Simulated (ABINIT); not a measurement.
## Ta (Im-3m): phonons and their coupling to the electrons

Aim: phonons of metallic Ta (Im-3m) and how strongly they couple to the electrons.

Calculated with ABINIT 10.8.3; DFT PBEsol, scalar-relativistic, plane waves, PseudoDojo norm-conserving pseudopotentials.

This is a report of a sequence of runs, with most program output left out.

### 1. Starting point

The structure is cubic, space group Im-3m (No. 229). The conventional cell has a = 3.303 Å, b = 3.303 Å, c = 3.303 Å, α = 90.00°, β = 90.00°, γ = 90.00°. Nearest to Ta lie 8 Ta at 2.86 Å.

Coordinates:

```cif
data_structure
_symmetry_space_group_name_H-M 'Im-3m'
_symmetry_Int_Tables_number 229
_cell_length_a 3.3026
_cell_length_b 3.3026
_cell_length_c 3.3026
_cell_angle_alpha 90.000
_cell_angle_beta 90.000
_cell_angle_gamma 90.000
_cell_volume 36.02
loop_
_atom_site_label
_atom_site_type_symbol
_atom_site_symmetry_multiplicity
_atom_site_Wyckoff_symbol
_atom_site_fract_x
_atom_site_fract_y
_atom_site_fract_z
_atom_site_occupancy
Ta1 Ta 2 a 0.00000 0.00000 0.00000 1
```

### 2. A probe with smearing

A first run with smearing and empty bands tells whether the crystal has a gap, which decides between fixed occupations and smearing later on.

The input, probe.abi:

```
# ground state
tolvrs 1.0d-08
prtden 1
prtwf 1

# basis, mesh and filling
ecut 25.0
ngkpt 8 8 8
nshiftk 1
shiftk 0.0 0.0 0.0
istwfk *1
occopt 7
tsmear 0.005
nband 12
nstep 100
diemac 9.0
prtebands 0
prtgsr 0

# cell and atoms
acell 3*1.0 Angstrom
rprim 
    -1.65128 1.65128 1.65128
    1.65128 -1.65128 1.65128
    1.65128 1.65128 -1.65128
ntypat 1
znucl 73
natom 1
typat 1
xred 
    0.0 0.0 0.0
pp_dirpath "./pseudo"
pseudos "Ta.upf"
```

Run with:

```bash
> OMP_NUM_THREADS=1 mpirun -n 8 abinit probe.abi > probe.log
```

Run time: 2.8 s. Hardware: 8 MPI ranks of Arm Neoverse V1, shared host; 22 s of CPU time.

Read from the output:

```
volume per atom   : 18.01 Å³
pressure          : -6.213 GPa
gap on the k-mesh : 0 eV
```

No gap opens on this mesh, so smearing is kept; the printed pressure holds the stress of the finite basis too.

### 3. Relaxing the cell and atoms

The harmonic expansion needs vanishing forces, and a free crystal bears no stress, so cell and atoms are brought to rest. Stress is more sensitive to the basis than forces are: the last 3 Ha under the cutoff are smoothed with ecutsm, and the cutoff is raised above that of the later runs.

The input, relax.abi:

```
# relaxation
ionmov 2
optcell 2
dilatmx 1.08
ntime 40
tolmxf 1.0d-05
tolvrs 1.0d-14
prtwf 0
prtden 0
chksymtnons 0

# basis, mesh and filling
ecut 32.0
ecutsm 3.0
ngkpt 12 12 12
nshiftk 1
shiftk 0.0 0.0 0.0
istwfk *1
occopt 7
tsmear 0.01
nband 12
nstep 100
diemac 1000000.0
prtebands 0
prtgsr 0

# cell and atoms
acell 3*1.0 Angstrom
rprim 
    -1.65128 1.65128 1.65128
    1.65128 -1.65128 1.65128
    1.65128 1.65128 -1.65128
ntypat 1
znucl 73
natom 1
typat 1
xred 
    0.0 0.0 0.0
pp_dirpath "./pseudo"
pseudos "Ta.upf"
```

Run with:

```bash
> OMP_NUM_THREADS=1 mpirun -n 8 abinit relax.abi > relax.log
```

It took 17 s on 8 MPI ranks; 2.3 min of CPU time.

The steps of the relaxation:

| step | energy less that of the first step (eV) | largest force (eV/Å) | volume (Å³) |
| --- | --- | --- | --- |
| 1 | 0.0000 | 0.0000 | 18.01 |
| 2 | -0.0035 | 0.0000 | 17.80 |
| 3 | -0.0042 | 0.0000 | 17.66 |
| 4 | -0.0042 | 0.0000 | 17.66 |

| conventional cell, symmetrised | before | after | change |
| --- | --- | --- | --- |
| a (Å) | 3.303 | 3.281 | -0.7 % |
| b (Å) | 3.303 | 3.281 | -0.7 % |
| c (Å) | 3.303 | 3.281 | -0.7 % |
| volume (Å³/atom) | 18.01 | 17.66 | -2.0 % |

The relaxed structure:

```cif
data_structure
_symmetry_space_group_name_H-M 'P 1'
_symmetry_Int_Tables_number 1
_cell_length_a 2.8414
_cell_length_b 2.8414
_cell_length_c 2.8414
_cell_angle_alpha 109.471
_cell_angle_beta 109.471
_cell_angle_gamma 109.471
_cell_volume 17.66
loop_
_atom_site_label
_atom_site_type_symbol
_atom_site_fract_x
_atom_site_fract_y
_atom_site_fract_z
_atom_site_occupancy
Ta1 Ta 0.00000 0.00000 0.00000 1
```

Read from the output:

* volume per atom: 17.66 Å³
* pressure: -2.64e-4 GPa

The volume changes by -2.0 % in this run and stands -2.0 % from the first cell.

### 4. Self-consistent run for the response

First-order wavefunctions inherit every error of the ground state, hence the very tight tolvrs. Smearing stays on, as the first look found no gap above 0.3 eV.

The input, gs.abi:

```
# ground state
tolvrs 1.0d-16
prtden 1
prtwf 1

# basis, mesh and filling
ecut 25.0
ngkpt 12 12 12
nshiftk 1
shiftk 0.0 0.0 0.0
istwfk *1
occopt 7
tsmear 0.01
nband 12
nstep 100
diemac 1000000.0
prtebands 0
prtgsr 0

# cell and atoms
acell 3*1.0 Angstrom
rprim 
    -1.64047182 1.64047182 1.64047182
    1.64047182 -1.64047182 1.64047182
    1.64047182 1.64047182 -1.64047182
ntypat 1
znucl 73
natom 1
typat 1
xred 
    0.0 0.0 0.0
pp_dirpath "./pseudo"
pseudos "Ta.upf"
```

Run with:

```bash
> OMP_NUM_THREADS=1 mpirun -n 8 abinit gs.abi > gs.log
```

Wall time 5.1 s (8 MPI ranks).

Read from the output:

```
pressure : -0.5667 GPa
```

The cell stands at -0.57 GPa: the relaxation ran with a smoothed and higher cutoff, and the difference is a stress of the finite basis.

### 5. Linear response at Γ

At q = 0 one unit cell holds all displacements. The response is solved for single atoms along the cell's directions, and symmetry skips those that follow from others. The crystal is treated as a metal, which screens a static field, so no field response is asked.

The input, dfpt_gamma.abi:

```

# common to the responses
getwfk_filepath "gso_WFK"
kptopt 2
nqpt 1
qpt 0.0 0.0 0.0
asr 0
chneut 0

# displacements
rfphon 1
rfatpol 1 1
rfdir 1 1 1
tolvrs 1.0d-10
prtwf 0
prtpot 1

# basis, mesh and filling
ecut 25.0
ngkpt 12 12 12
nshiftk 1
shiftk 0.0 0.0 0.0
istwfk *1
occopt 7
tsmear 0.01
nband 12
nstep 100
diemac 1000000.0
prtebands 0
prtgsr 0

# cell and atoms
acell 3*1.0 Angstrom
rprim 
    -1.64047182 1.64047182 1.64047182
    1.64047182 -1.64047182 1.64047182
    1.64047182 1.64047182 -1.64047182
ntypat 1
znucl 73
natom 1
typat 1
xred 
    0.0 0.0 0.0
pp_dirpath "./pseudo"
pseudos "Ta.upf"
```

Run with:

```bash
> OMP_NUM_THREADS=1 mpirun -n 8 abinit dfpt_gamma.abi > dfpt_gamma.log
```

It took 8.7 s on 8 MPI ranks.

With one atom there are acoustic modes alone, which should vanish; they come out at 2.13 cm⁻¹ in size, the error that the sum rule removes later.

### 6. Phonons on a q mesh

Linear response treats each wavevector of the 4×4×4 mesh in the unit cell; the first-order potentials are kept for the electron-phonon matrix elements.

The input, dfpt_q.abi:

```
ndtset 7

# wavevectors
qpt1 0.25 0.0 0.0
qpt2 0.5 0.0 0.0
qpt3 0.25 0.25 0.0
qpt4 0.25 0.25 0.25
qpt5 -0.25 0.25 0.25
qpt6 0.5 0.5 0.25
qpt7 0.5 0.5 0.5

# displacements
getwfk_filepath "gso_WFK"
getwfq_filepath "gso_WFK"
kptopt 3
nqpt 1
rfphon 1
rfatpol 1 1
rfdir 1 1 1
tolvrs 1.0d-10
prtwf 0
prtpot 1

# basis, mesh and filling
ecut 25.0
ngkpt 12 12 12
nshiftk 1
shiftk 0.0 0.0 0.0
istwfk *1
occopt 7
tsmear 0.01
nband 12
nstep 100
diemac 1000000.0
prtebands 0
prtgsr 0

# cell and atoms
acell 3*1.0 Angstrom
rprim 
    -1.64047182 1.64047182 1.64047182
    1.64047182 -1.64047182 1.64047182
    1.64047182 1.64047182 -1.64047182
ntypat 1
znucl 73
natom 1
typat 1
xred 
    0.0 0.0 0.0
pp_dirpath "./pseudo"
pseudos "Ta.upf"
```

Run with:

```bash
> OMP_NUM_THREADS=1 mpirun -n 8 abinit dfpt_q.abi > dfpt_q.log
```

Run time: 11 min. Hardware: 8 MPI ranks.

Read from the output:

| Quantity | Value |
| --- | --- |
| lowest mode on the q mesh (acoustic ones at the zone centre apart) | 63.27 cm⁻¹ |

Frequencies (cm⁻¹) before the sum rule at the irreducible wavevectors but Γ, which is solved apart; negative means imaginary. Frequencies by wavevector:

| q (fractions) | star | mode 1 | mode 2 | mode 3 |
| --- | --- | --- | --- | --- |
| 0.25 0 0 | 12 | 63.27 | 75.76 | 114.8 |
| 0.5 0 0 | 6 | 94.01 | 143.4 | 146.1 |
| 0.25 0.25 0 | 24 | 95.01 | 106 | 152.8 |
| 0.25 0.25 0.25 | 2 | 126.8 | 126.8 | 126.8 |
| -0.25 0.25 0.25 | 6 | 105.3 | 105.3 | 146 |
| 0.5 0.5 0.25 | 12 | 116.8 | 148.5 | 156.6 |
| 0.5 0.5 0.5 | 1 | 170.5 | 170.5 | 170.5 |

### 7. Interpolated phonon bands

anaddb transforms the dynamical matrices to force constants and back along the path; points of the mesh come back as solved, but for the sum rule and, in polar crystals, the LO-TO term at Γ; the rest is interpolation.

The input, anaddb.abi:

```
ddb_filepath "all_DDB"
output_file "anaddb.abo"
outdata_prefix "anaddb"
ifcflag 1
ngqpt 4 4 4
nqshft 1
q1shft 0.0 0.0 0.0
asr 1
chneut 0
dipdip 0
dipquad 0
quadquad 0
enunit 0
eivec 0
nph1l 62
qph1l 
    0.0 0.0 0.0 1.0
    0.05 -0.05 0.05 1.0
    0.1 -0.1 0.1 1.0
    0.15 -0.15 0.15 1.0
    0.2 -0.2 0.2 1.0
    0.25 -0.25 0.25 1.0
    0.3 -0.3 0.3 1.0
    0.35 -0.35 0.35 1.0
    0.4 -0.4 0.4 1.0
    0.45 -0.45 0.45 1.0
    0.5 -0.5 0.5 1.0
    0.45 -0.45 0.5 1.0
    0.4 -0.4 0.5 1.0
    0.35 -0.35 0.5 1.0
    0.3 -0.3 0.5 1.0
    0.25 -0.25 0.5 1.0
    0.2 -0.2 0.5 1.0
    0.15 -0.15 0.5 1.0
    0.1 -0.1 0.5 1.0
    0.05 -0.05 0.5 1.0
    0.0 0.0 0.5 1.0
    0.0 0.0 0.45 1.0
    0.0 0.0 0.4 1.0
    0.0 0.0 0.35 1.0
    0.0 0.0 0.3 1.0
    0.0 0.0 0.25 1.0
    0.0 0.0 0.2 1.0
    0.0 0.0 0.15 1.0
    0.0 0.0 0.1 1.0
    0.0 0.0 0.05 1.0
    0.0 0.0 0.0 1.0
    0.025 0.025 0.025 1.0
    0.05 0.05 0.05 1.0
    0.075 0.075 0.075 1.0
    0.1 0.1 0.1 1.0
    0.125 0.125 0.125 1.0
    0.15 0.15 0.15 1.0
    0.175 0.175 0.175 1.0
    0.2 0.2 0.2 1.0
    0.225 0.225 0.225 1.0
    0.25 0.25 0.25 1.0
    0.275 0.175 0.275 1.0
    0.3 0.1 0.3 1.0
    0.325 0.025 0.325 1.0
    0.35 -0.05 0.35 1.0
    0.375 -0.125 0.375 1.0
    0.4 -0.2 0.4 1.0
    0.425 -0.275 0.425 1.0
    0.45 -0.35 0.45 1.0
    0.475 -0.425 0.475 1.0
    0.5 -0.5 0.5 1.0
    0.25 0.25 0.25 1.0
    0.225 0.225 0.275 1.0
    0.2 0.2 0.3 1.0
    0.175 0.175 0.325 1.0
    0.15 0.15 0.35 1.0
    0.125 0.125 0.375 1.0
    0.1 0.1 0.4 1.0
    0.075 0.075 0.425 1.0
    0.05 0.05 0.45 1.0
    0.025 0.025 0.475 1.0
    0.0 0.0 0.5 1.0
```

The input, mrgddb.in:

```
all_DDB
merged
8
dfpt_gammao_DDB
dfpt_qo_DS1_DDB
dfpt_qo_DS2_DDB
dfpt_qo_DS3_DDB
dfpt_qo_DS4_DDB
dfpt_qo_DS5_DDB
dfpt_qo_DS6_DDB
dfpt_qo_DS7_DDB
```

Run with:

```bash
> mrgddb < mrgddb.in > mrgddb.log
> OMP_NUM_THREADS=1 anaddb anaddb.abi > anaddb.log
```

Wall time 0.53 s (1 thread).

This step gave:

```
lowest frequency on the path : 0 cm⁻¹
```

Anaddb. Phonon branches along the path, in cm⁻¹:

| point | branch 1 | branch 2 | branch 3 |
| --- | --- | --- | --- |
| Γ | 0 | 0 | 0 |
| halfway | 105 | 105 | 146 |
| H | 170 | 170 | 170 |
| halfway | 117 | 148 | 157 |
| N | 94 | 143 | 146 |
| halfway | 63 | 76 | 115 |
| Γ | 0 | 0 | 0 |
| halfway | 65 | 65 | 141 |
| P | 127 | 127 | 127 |
| halfway | 109 | 143 | 143 |
| H | 170 | 170 | 170 |
| jump to P | 127 | 127 | 127 |
| halfway | 96 | 126 | 148 |
| N | 94 | 143 | 146 |

All branches are real along the path.

### 8. Sums over the zone

Sums over the zone need many more wavevectors than were solved, so the interpolation is sampled on a dense mesh.

The input, anaddb.abi:

```
ddb_filepath "all_DDB"
output_file "anaddb.abo"
outdata_prefix "anaddb"
ifcflag 1
ngqpt 4 4 4
nqshft 1
q1shft 0.0 0.0 0.0
asr 1
chneut 0
dipdip 0
dipquad 0
quadquad 0
prtdos 2
ng2qpt 19 19 19
dosdeltae 4.5563e-06
ntemper 11
temperinc 100.0
tempermin 0.0
```

Run with:

```bash
> OMP_NUM_THREADS=1 anaddb anaddb.abi > anaddb.log
```

Wall time 0.63 s (1 thread).

This step gave:

| Quantity | Value |
| --- | --- |
| share of modes beyond 3i cm⁻¹ on the dense interpolated mesh | 0 |
| zero-point energy per atom | 21.63 meV |
| heat capacity at 300 K | 24.26 J/(mol atoms K) |
| vibrational entropy at 300 K | 41.11 J/(mol atoms K) |

The phonon density of states has structure finer than the step of the table below, so its rows give means over 10 cm⁻¹, whole bins alone (the curve runs from -30 to 200 cm⁻¹). Peaks (cm⁻¹: height): 93.0: 0.0549, 146.0: 0.123.

Tetrahedra. The phonon density of states by wavenumber; means over each step:

wavenumber (cm⁻¹), phonon density of states (1/cm⁻¹/cell) and a bar:
```
        0      0.000 
       10      0.000 
       20      0.001 #
       30      0.002 #
       40      0.004 ##
       50      0.006 ###
       60      0.008 ####
       70      0.011 #####
       80      0.016 #######
       90      0.033 ##############
      100      0.031 #############
      110      0.021 #########
      120      0.023 ##########
      130      0.026 ###########
      140      0.037 ################
      150      0.069 ##############################
      160      0.010 ####
      170      0.002 #
      180      0.000
```

Harmonic thermodynamic functions per atom, summed over the density of states scaled to three modes an atom; melting is ignored. Thermodynamic functions:

| T (K) | F_vib (meV/atom) | S (J/mol-atom/K) | C_V (J/mol-atom/K) |
| --- | --- | --- | --- |
| 0 | 21.63 | 0 | 0 |
| 50 | 20.81 | 5.352 | 10.96 |
| 100 | 15.16 | 16.23 | 19.67 |
| 200 | -10.21 | 31.41 | 23.45 |
| 300 | -48.1 | 41.11 | 24.26 |
| 400 | -94.52 | 48.13 | 24.56 |
| 500 | -147.3 | 53.63 | 24.7 |
| 600 | -205.3 | 58.14 | 24.77 |
| 700 | -267.6 | 61.96 | 24.82 |
| 800 | -333.6 | 65.28 | 24.85 |
| 900 | -402.8 | 68.2 | 24.87 |
| 1000 | -474.9 | 70.82 | 24.88 |

At 300 K the heat capacity has reached 97 % of the Dulong-Petit value.

### 9. Levels on a dense mesh

The coupling is a sum over pairs of states at the Fermi level and needs a much denser mesh than the density does.

The input, nscf.abi:

```
# bands on a dense mesh
iscf -2
getden_filepath "gso_DEN"
tolwfr 1.0d-16
nbdbuf 2
prtwf 1

# basis, mesh and filling
ecut 25.0
ngkpt 24 24 24
nshiftk 1
shiftk 0.0 0.0 0.0
istwfk *1
occopt 7
tsmear 0.01
nband 12
nstep 100
diemac 1000000.0
prtebands 0
prtgsr 0

# cell and atoms
acell 3*1.0 Angstrom
rprim 
    -1.64047182 1.64047182 1.64047182
    1.64047182 -1.64047182 1.64047182
    1.64047182 1.64047182 -1.64047182
ntypat 1
znucl 73
natom 1
typat 1
xred 
    0.0 0.0 0.0
pp_dirpath "./pseudo"
pseudos "Ta.upf"
```

Run with:

```bash
> OMP_NUM_THREADS=1 mpirun -n 8 abinit nscf.abi > nscf.log
```

Wall time 16 s (8 MPI ranks); 2.2 min of CPU time.

### 10. Electron-phonon sums

The double-delta sum over the Fermi surface is done by tetrahedra, which need no width.

The input, eph.abi:

```
# electron-phonon driver
optdriver 7
eph_task 1
getwfk_filepath "nscfo_WFK"
getddb_filepath "all_DDB"
getdvdb_filepath "all_DVDB"
ddb_ngqpt 4 4 4
eph_intmeth 2
eph_fsewin 0.15
symdynmat 0
dipdip 0
dipquad 0
quadquad 0
ph_ngqpt 12 12 12
ph_nqshift 1
ph_qshift 0.0 0.0 0.0
ph_intmeth 1
ph_smear 3.0 meV
ph_ndivsm 8
ph_nqpath 6
ph_qpath 
    0.0 0.0 0.0
    0.5 -0.5 0.5
    0.0 0.0 0.5
    0.0 0.0 0.0
    0.25 0.25 0.25
    0.5 -0.5 0.5
prtphdos 0

# basis, mesh and filling
ecut 25.0
ngkpt 24 24 24
nshiftk 1
shiftk 0.0 0.0 0.0
istwfk *1
occopt 7
tsmear 0.01
nband 12
nstep 100
diemac 1000000.0
prtebands 0
prtgsr 0

# cell and atoms
acell 3*1.0 Angstrom
rprim 
    -1.64047182 1.64047182 1.64047182
    1.64047182 -1.64047182 1.64047182
    1.64047182 1.64047182 -1.64047182
ntypat 1
znucl 73
natom 1
typat 1
xred 
    0.0 0.0 0.0
pp_dirpath "./pseudo"
pseudos "Ta.upf"
```

Run with:

```bash
> mrgdv merge all_DVDB dfpt_gammao_POT1 dfpt_qo_DS1_POT1 dfpt_qo_DS1_POT2 dfpt_qo_DS2_POT1 dfpt_qo_DS2_POT2 dfpt_qo_DS3_POT1 dfpt_qo_DS3_POT3 dfpt_qo_DS4_POT1 dfpt_qo_DS5_POT1 dfpt_qo_DS6_POT1 dfpt_qo_DS6_POT3 dfpt_qo_DS7_POT1
> OMP_NUM_THREADS=1 mpirun -n 8 abinit eph.abi > eph.log
```

Run time: 74 s. Hardware: 8 MPI ranks.

Read from the output:

```
electron-phonon coupling constant                   : 0.8466
density of states at the Fermi level                : 1.306 states/eV/cell
logarithmic mean frequency weighted by the coupling : 159.1 K
```

Couplings of single modes at the solved wavevectors; frequencies and widths converted from Hartree. Mode couplings:

| q (fractions) | mode | frequency (cm⁻¹) | lambda | linewidth (GHz) |
| --- | --- | --- | --- | --- |
| 0.25 0 0 | 1 | 63.2 | 0.34 | 20.73 |
| 0.25 0 0 | 2 | 75.7 | 0.1885 | 16.49 |
| 0.25 0 0 | 3 | 114.8 | 0.4011 | 80.66 |
| 0.5 0 0 | 1 | 94 | 0.2199 | 29.62 |
| 0.5 0 0 | 2 | 143.3 | 0.1522 | 47.71 |
| 0.5 0 0 | 3 | 146 | 0.6821 | 221.8 |
| 0.25 0.25 0 | 1 | 95 | 0.2852 | 39.24 |
| 0.25 0.25 0 | 2 | 106 | 0.3472 | 59.49 |
| 0.25 0.25 0 | 3 | 152.8 | 0.129 | 45.97 |
| 0.25 0.25 0.25 | 1 | 126.8 | 0.3809 | 93.4 |
| 0.25 0.25 0.25 | 2 | 126.8 | 0.381 | 93.4 |
| 0.25 0.25 0.25 | 3 | 126.8 | 0.4108 | 100.7 |
| -0.25 0.25 0.25 | 1 | 105.3 | 0.3116 | 52.71 |
| -0.25 0.25 0.25 | 2 | 105.3 | 0.3106 | 52.52 |
| -0.25 0.25 0.25 | 3 | 146 | 0.2424 | 78.84 |
| 0.5 0.5 0.25 | 1 | 116.8 | 0.5708 | 118.7 |
| 0.5 0.5 0.25 | 2 | 148.5 | 0.2483 | 83.49 |
| 0.5 0.5 0.25 | 3 | 156.6 | 0.081 | 30.29 |
| 0.5 0.5 0.5 | 1 | 170.5 | 0.0283 | 12.56 |
| 0.5 0.5 0.5 | 2 | 170.5 | 0.0283 | 12.55 |
| 0.5 0.5 0.5 | 3 | 170.5 | 0.0383 | 16.99 |

ω_log is not in the output file: it is worked out here from the mode couplings with the weights of the stars. The run also writes an interpolated α²F; it is smeared by 3 meV, which distorts soft spectra, and is not used here.

λ sums to 0.85 on the q mesh, where the acoustic modes at Γ count as zero; the strongest single coupling, 0.68, is that of mode 3 at q = (0.5 0 0) (the Gaussian sums give totals of 0.84 and 0.90).

### 11. Electron-phonon sums

The same sum with Gaussians of 0.14 eV shows how far λ hangs on the way of summing.

Edit eph.abi of step 10 so:

```diff
@@ -7,3 +7,4 @@
 ddb_ngqpt 4 4 4
-eph_intmeth 2
+eph_intmeth 1
+eph_fsmear 0.005
 eph_fsewin 0.15
```

Run with:

```bash
> OMP_NUM_THREADS=1 mpirun -n 8 abinit eph.abi > eph.log
```

Elapsed: 1.9 min, on 8 MPI ranks; 15 min of CPU time.

This step gave:

```yaml
electron_phonon_coupling_constant: 0.8388
logarithmic_mean_frequency_weighted_by_the_coupling: 158.4 K
```

[end of part 1 of 2]

[Host names and launcher messages were left out of these logs when they were recorded.]

[Logs are printed without paths, hosts, clocks, repeated set-up lines and the standing remarks that a program may print on its own settings, such as how far it seeks lower states.]

[Hosts, paths, dates, database ids (printed as entryN), source tags and the programs' standing remarks are cut or masked in the printed files.]
